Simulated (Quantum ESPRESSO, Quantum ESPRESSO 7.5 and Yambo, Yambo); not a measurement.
# BN (P6_3/mmc): one start, several treatments of the self-energy

Wanted: the gap of BN (P6_3/mmc) under several approximations, with cost.

Program: Quantum ESPRESSO 7.5 and Yambo 5.3.0. Level of theory: PBE and many-body steps on it, plane waves. Results are calculated unless marked as measured.

**Experimental background.**

- Gap 5.98 eV: direct gap suggested from cathodoluminescence and absorption; cathodoluminescence and optical absorption; bulk crystal (high-quality single crystal, earlier work) (quoted in “Near band gap photoluminescence properties of hexagonal boron nitride”, 2008, arxiv:0804.2760).

**1. Set-up**

The structure is hexagonal, space group P6_3/mmc (No. 194). The conventional cell has a = 2.504 Å, b = 2.504 Å, c = 6.661 Å, α = 90.00°, β = 90.00°, γ = 120.00°. Nearest to B lie 3 N at 1.45 Å. Nearest to N lie 3 B at 1.45 Å. Farther neighbours and most contacts between anions are not listed.

The cell and positions come from the Crystallography Open Database and are kept as given unless a step says otherwise.

**2. Empty states on the mesh, 6×6×2 mesh, 434 bands**

This step: Quantum ESPRESSO 7.5; DFT, PBE, plane waves, norm-conserving pseudopotentials.

The sums over transitions need many empty states on a uniform mesh; this step solves for them.

The input, pw.in:

```
&control
  calculation = 'nscf'
  prefix = 'x'
  outdir = 'o'
  pseudo_dir = 'pseudo'
/
&system
  ibrav = 0
  nat = 4
  ntyp = 2
  ecutwfc = 72.0
  nbnd = 434
  force_symmorphic = .true.
/
&electrons
  conv_thr = 1e-9
  electron_maxstep = 80
  diago_full_acc = .true.
  diago_thr_init = 5e-6
/
ATOMIC_SPECIES
  B 10.81 B.upf
  N 14.007 N.upf
CELL_PARAMETERS angstrom
  2.5039900000 0.0000000000 0.0000000000
  -1.2519950000 2.1685189508 0.0000000000
  0.0000000000 0.0000000000 6.6612000000
ATOMIC_POSITIONS crystal
  B 0.3333333333 0.6666666667 0.2500000000
  B 0.6666666667 0.3333333333 0.7500000000
  N 0.3333333333 0.6666666667 0.7500000000
  N 0.6666666667 0.3333333333 0.2500000000
K_POINTS automatic
  6 6 2 0 0 0
```

Command:

```bash
> OMP_NUM_THREADS=1 mpirun -n 4 pw.x -nk 4 -in pw.in > pw.out
```

The log of the run:

```text
Program PWSCF v.7.5 starts

     This program is part of the open-source Quantum ESPRESSO suite
     for quantum simulation of materials; please cite
         "P. Giannozzi et al., J. Phys.:Condens. Matter 21 395502 (2009);
         "P. Giannozzi et al., J. Phys.:Condens. Matter 29 465901 (2017);
         "P. Giannozzi et al., J. Chem. Phys. 152 154105 (2020);
     in publications or presentations arising from this work. More details at

     Atomic positions and unit cell read from directory:
     o/x.save/

     Message from routine setup:
[...]
k = 0.0000 0.1925 0.0000 (  2533 PWs)   bands (ev):

[...]
85.4592  85.6248  86.7855  87.9078  88.2001  88.5944  88.7066  89.6954
     [... 43 further rows ...]
   284.3636 288.9219 290.2668 290.3788 290.4783 290.7476 291.1213 291.4142
   291.9141 292.1162

          k = 0.0000 0.1925-0.1880 (  2542 PWs)   bands (ev):

     [... further k-points ...]

     highest occupied, lowest unoccupied level (ev):     4.6985    9.0127

     XML data file, pseudopotentials, collected wavefunctions

=------------------------------------------------------------------------------=
   JOB DONE.
=------------------------------------------------------------------------------=
```

Elapsed: 95 s, on 4 MPI ranks of Intel Xeon Platinum 8259CL at 2.50GHz (Skylake/Cascade Lake), shared host; peak memory 0.69 GiB; 6.3 min of CPU time.

This step gave:

| Item | Value |
| --- | --- |
| gap | 4.314 eV |
| k of the valence top | 0.3333, 0.3333, -0.5 |
| k of the conduction bottom | 0, -0.5, 0 |
| least direct gap | 4.670 eV |
| k points computed | 14 |
| lowest point of the top converged band, above the valence top | 283.4777 eV |

On this mesh the gap is 4.314 eV.

The density comes from a self-consistent run that is not shown.

**3. Conversion and set-up**

This step: Yambo 5.3.0; conversion and set-up on PBE, plane waves, norm-conserving pseudopotentials.

The states are converted to the many-body program's format and the q mesh is built.

Command:

```bash
> (cd o/x.save; p2y > p2y.log; mv SAVE ../..); yambo > setup.log
```

The log of the run:

```text
 Yambo, version 5.3.0

 [02] CORE Variables Setup
 =========================

  [02.01] Unit cells
  ==================

  Cell kind             :  HCP
  Atoms in the cell     :  B  N
  number of B  atoms    :  2
  number of N  atoms    :  2

  List of atomic masses
  Mass of B     :  10.81000
  Mass of N     :  14.00700

  List of atomic coordinates    : [cc]
  B1       : -0.23659E-09   2.7319       3.1470      order 1
  B2       :  2.365928  1.365969  9.440883  order 2
  N1       : -0.23659E-09   2.7319       9.4409      order 3
[...]
Q [ 1]         [rlu]:  0.000000  0.000000  0.000000
 Q [ 2]         [rlu]:  0.000000  0.000000 -0.500000
 Q [ 3]         [rlu]:  0.45246E-17  0.16667       0.0000
[...]
Q [ 8]         [rlu]: -0.13574E-16 -0.50000     -0.50000
 Q [ 9]         [rlu]:  0.166667  0.166667  0.000000
 Q [10]         [rlu]:  0.166667  0.166667 -0.500000
 Q [11]         [rlu]:  0.166667  0.333333  0.000000
 Q [12]         [rlu]:  0.166667  0.333333 -0.500000
 Q [13]         [rlu]:  0.333333  0.333333  0.000000
 Q [14]         [rlu]:  0.333333  0.333333 -0.500000

  [03.01] X indexes
  =================

   [03.01.01] Sigma indexes
   ========================

 [06] Game Over & Game summary
```

Hardware: 1 MPI rank.

**4. G0W0, Godby-Needs plasmon pole**

Now the one-shot GW correction: screening in the RPA, then the self-energy of the levels asked for.

This step: G0W0 on PBE, plane waves, norm-conserving pseudopotentials.

The input, gw2.in:

```
HF_and_locXC
gw0
dyson
ppa
em1d
rim_cut
RandQpts= 1000000
RandGvec= 1 RL
EXXRLvcs= 72 Ry
VXCRLvcs= 288 Ry
Chimod= "HARTREE"
% BndsRnXp
 1 | 182 |
%
NGsBlkXp= 17 Ry
% LongDrXp
 1 | 1 | 1 |
%
% GbndRnge
 1 | 182 |
%
DysSolver= "n"
ExtendOut
PPAPntXp= 27.21138 eV
% QPkrange
 14 | 14 | 7 | 10 |
 7 | 7 | 7 | 10 |
 1 | 1 | 7 | 10 |
%
```

Command:

```bash
> OMP_NUM_THREADS=1 mpirun -n 4 yambo -F gw2.in -J gw2 -C gw2 > gw2.log
```

The log of the run:

```text
 Yambo, version 5.3.0

 [02] CORE Variables Setup
 =========================

  [... cell, symmetries and grids as in the set-up ...]

  [02.05] Energies & Occupations
  ==============================

  [X] === General ===
  [X] Electronic Temperature                        :  0.000000  0.000000 [eV K]
  [X] Bosonic    Temperature                        :  0.000000  0.000000 [eV K]
  [X] Finite Temperature mode                       : no
  [X] El. density                                   :  0.44236E+24 [cm-3]
  [X] Fermi Level                                   :  4.698546 [eV]

  [X] === Gaps and Widths ===
  [X] Conduction Band Min                           :  4.314160 [eV]
  [X] Valence Band Max                              :  0.000000 [eV]
  [X] Filled Bands                                  :   8
  [X] Empty Bands                                   :     9   434
  [X] Direct Gap                                    :  4.669575 [eV]
  [X] Direct Gap localized at k                     :  14
  [X] Indirect Gap                                  :  4.314160 [eV]
  [X] Indirect Gap between kpts                     :  14   7
  [X] Last valence band width                       :  3.190982 [eV]
  [X] 1st conduction band width                     :  3.840425 [eV]

 [03] Transferred momenta grid and indexing
 ==========================================

 IBZ Q-points                                      :  14
 BZ  Q-points                                      :   72

 K/Q-points units:
 rlu = crystal or reduced units; cc = cartesian coordinates; iku = interal k-units

 Q [ 1]         [rlu]:  0.000000  0.000000  0.000000
 Q [ 2]         [rlu]:  0.000000  0.000000 -0.500000
 Q [ 3]         [rlu]:  0.45246E-17  0.16667       0.0000
 Q [ 4]         [rlu]:  0.45246E-17  0.16667     -0.50000
 Q [ 5]         [rlu]:  0.90491E-17  0.33333       0.0000
 Q [ 6]         [rlu]:  0.90491E-17  0.33333     -0.50000
 Q [ 7]         [rlu]: -0.13574E-16 -0.50000       0.0000
 Q [ 8]         [rlu]: -0.13574E-16 -0.50000     -0.50000
 Q [ 9]         [rlu]:  0.166667  0.166667  0.000000
 Q [10]         [rlu]:  0.166667  0.166667 -0.500000
 Q [11]         [rlu]:  0.166667  0.333333  0.000000
 Q [12]         [rlu]:  0.166667  0.333333 -0.500000
 Q [13]         [rlu]:  0.333333  0.333333  0.000000
 Q [14]         [rlu]:  0.333333  0.333333 -0.500000

 [04] Coloumb potential Random Integration (RIM)
 ===============================================

  [04.01] RIM initialization
  ==========================

  * Diagonal components only detected *

  8 x (sBL volume)        :  0.112915 [a.u.]
  sBZ random points       :  1000000
  Points outside the sBZ  :   7981908
  RL volume               :  1.016236 [a.u.]
  Integrated volume       :  1.018540 [a.u.]

  [04.02] RIM integrals
  =====================

  Gamma point sphere radius             :  0.087673 [a.u.]
  Points outside the sphere             :   800056
  [Int_sBZ(q=0) 1/q^2]*(Vol_sBZ)^(-1/3) =:  7.718302
                                 should be <:  7.795600

  Summary of Coulomb integrals for non-metallic bands |Q|[au] RIM/Bare

  Q [1] 0.100000E-4 0.990085 * Q [2] 0.249574 1.075393
  Q [3] 0.255544 1.053879 * Q [4] 0.357197 1.052688
  Q [9] 0.442616 1.021893 * Q [10] 0.508130 1.021750
  Q [5] 0.511089 1.016956 * Q [6] 0.568770 1.016958
  Q [11] 0.676107 1.010896 * Q [12] 0.720700 1.010784
  Q [7] 0.766633 1.008740 * Q [8] 0.806234 1.008615
  Q [13] 0.885232 1.007388 * Q [14] 0.919741 1.007309

 [05] Dipoles
 ============

  [05.01] Setup: observables and procedures
  =========================================

 [06] Dynamic Dielectric Matrix (PPA)
 ====================================

 [WR./gw2//ndb.pp]---------------------------------------------------------------
  Brillouin Zone Q/K grids (IBZ/BZ)                :   14   72   14   72
  RL vectors                                       :   3391 [WF]
  Coulomb cutoff potential                         : none
  Electronic Temperature                           :  0.000000 [K]
[...]
X poles                                          :  100.0000 [o/o]
  RL vectors in the sum                            :   3391
  [r,Vnl] included                                 : yes
  Field direction                                  :  0.577350E-5  0.577350E-5  0.577350E-5
  BZ energy Double Grid                            : no
  BZ energy DbGd points                            : 0
  BZ Q point size factor                           : -1.000000
  X Optical Averaged directions                    : none

 [07] Local Exchange-Correlation + Non-Local Fock
 ================================================

 [VXC] Plane waves :  20149
 [EXS] Plane waves :  2483

 QP @ state[ 1 ] K range:  1  1
 QP @ state[ 1 ] b range:   7  10
 QP @ state[ 2 ] K range:   7   7
 QP @ state[ 2 ] b range:   7  10
 QP @ state[ 3 ] K range:  14  14
 QP @ state[ 3 ] b range:   7  10

 [xc] Functional : Perdew, Burke & Ernzerhof(X)+Perdew, Burke & Ernzerhof(C)
 [xc] LIBXC used to calculate xc functional
  PP Number of Atomic Species                      :  2
  NLCC RL compoments                               :  20149
  PP Number of Atomic Species                      :  2
  NLCC RL compoments                               :  20149

 [xc] E_xc :  -7.384420 [Ha]
      E_xc :  -14.76884 [Ry]

  Local XC kind (lXC) : Perdew, Burke & Ernzerhof(X)+Perdew, Burke & Ernzerhof(C)
  Non-Local XC kind (nlXC) : Hartree-Fock

  Corrections @ K [1] :  [eV]
 <7|nlXC|7> = -22.66614 -0.16042E-16 <7|lXC|7> = -18.42829  0.000000
 <8|nlXC|8> = -22.66610  0.77237E-17 <8|lXC|8> = -18.42829  0.000000
 <9|nlXC|9> = -4.450487  0.84836E-18 <9|lXC|9> = -8.606222  0.000000
 <10|nlXC|10> = -7.111859  0.90326E-18 <10|lXC|10> = -13.67039  0.000000

  Corrections @ K [7] :  [eV]
 <7|nlXC|7> = -18.53788  0.14235E-16 <7|lXC|7> = -14.85874  0.000000
 <8|nlXC|8> = -19.83872 -0.20797E-16 <8|lXC|8> = -16.38986  0.000000
[...]
Corrections @ K [14] :  [eV]
[...]
<8|nlXC|8> = -19.84805  0.63659E-17 <8|lXC|8> = -16.63092  0.000000
 <9|nlXC|9> = -5.649988 -0.30622E-17 <9|lXC|9> = -10.92032  0.47204E-16
 <10|nlXC|10> = -5.649852  0.20765E-17 <10|lXC|10> = -10.92032  0.000000

  [07.01] Hartree-Fock occupations report
  =======================================

  [Hartree-Fock] === General ===
  [Hartree-Fock] Electronic Temperature             :  0.000000  0.000000 [eV K]
  [Hartree-Fock] Bosonic    Temperature             :  0.000000  0.000000 [eV K]
  [Hartree-Fock] Finite Temperature mode            : no
  [Hartree-Fock] El. density                        :  0.44236E+24 [cm-3]
  [Hartree-Fock] Fermi Level                        :  4.698546 [eV]

  [Hartree-Fock] === Gaps and Widths ===
  [Hartree-Fock] Conduction Band Min                :  4.771942 [eV]
  [Hartree-Fock] Valence Band Max                   : -0.076747 [eV]
  [Hartree-Fock] Filled Bands                       :   8
  [Hartree-Fock] Empty Bands                        :     9   434
  [Hartree-Fock] Direct Gap                         :  4.953946 [eV]
  [Hartree-Fock] Direct Gap localized at k          :  13
  [Hartree-Fock] Indirect Gap                       :  4.848689 [eV]
  [Hartree-Fock] Indirect Gap between kpts          :  13   8
  [Hartree-Fock] Last valence band width            :  5.467195 [eV]
  [Hartree-Fock] 1st conduction band width          :  5.167962 [eV]

 [08] Dyson equation: Newton solver
 ==================================

  [08.01] G0W0 (W PPA)
  ====================

  [  GW  ] Bands range     :    1  182
  [GW/PPA] G damping       :  0.100000 [eV]

  QP @ state[ 1 ] K range:  1  1
  QP @ state[ 1 ] b range:   7  10
  QP @ state[ 2 ] K range:   7   7
  QP @ state[ 2 ] b range:   7  10
  QP @ state[ 3 ] K range:  14  14
  QP @ state[ 3 ] b range:   7  10

   Sc/G bands                                       :    1  182
   Sc/G damping                                     :  0.100000 ev
   Sc bands terminator                              : no
   Sx RL components                                 :  2483

   QP @ state[ 1 ] K range                          :  1  1
   QP @ state[ 1 ] b range                          :   7  10
   QP @ state[ 2 ] K range                          :   7   7
   QP @ state[ 2 ] b range                          :   7  10
   QP @ state[ 3 ] K range                          :  14  14
   QP @ state[ 3 ] b range                          :   7  10
   GF energies kind                                 : Perdew, Burke & Ernzerhof(X)+Perdew, Burke & Ernzerhof(C)
   GF WF`s kind                                     : Perdew, Burke & Ernzerhof(X)+Perdew, Burke & Ernzerhof(C)
   Xs energies kind                                 : Perdew, Burke & Ernzerhof(X)+Perdew, Burke & Ernzerhof(C)
   Xs WF`s kind                                     : Perdew, Burke & Ernzerhof(X)+Perdew, Burke & Ernzerhof(C)

 [11] Game Over & Game summary
```

Hardware: 4 MPI ranks.

This step gave:

```
G0W0 gap on the points computed              : 5.744 eV
starting gap on the mesh                     : 4.314 eV
k of the valence top                         : 0.3333, 0.3333, -0.5
k of the conduction bottom                   : 0, -0.5, 0
least direct G0W0 gap on the computed points : 6.215 eV
Z at the valence top                         : 0.8042
Z at the conduction bottom                   : 0.8396
```

The gap on the mesh goes from 4.31 eV to 5.74 eV, a correction of +1.43 eV.

(Continued in part 2 of 2.)

[Paths, hosts, dates, memory and timing lines, banners, echoed tables and standing remarks are left out of the program output.]

[Logs are printed without paths, hosts, clocks, repeated set-up lines and the standing remarks that a program may print on its own settings, such as how far it seeks lower states.]

[Runs of the session that timed out or met a known fault of the program may be left out.]

[Hosts, paths, dates, database ids (printed as entryN), source tags and the programs' standing remarks are cut or masked in the printed files.]
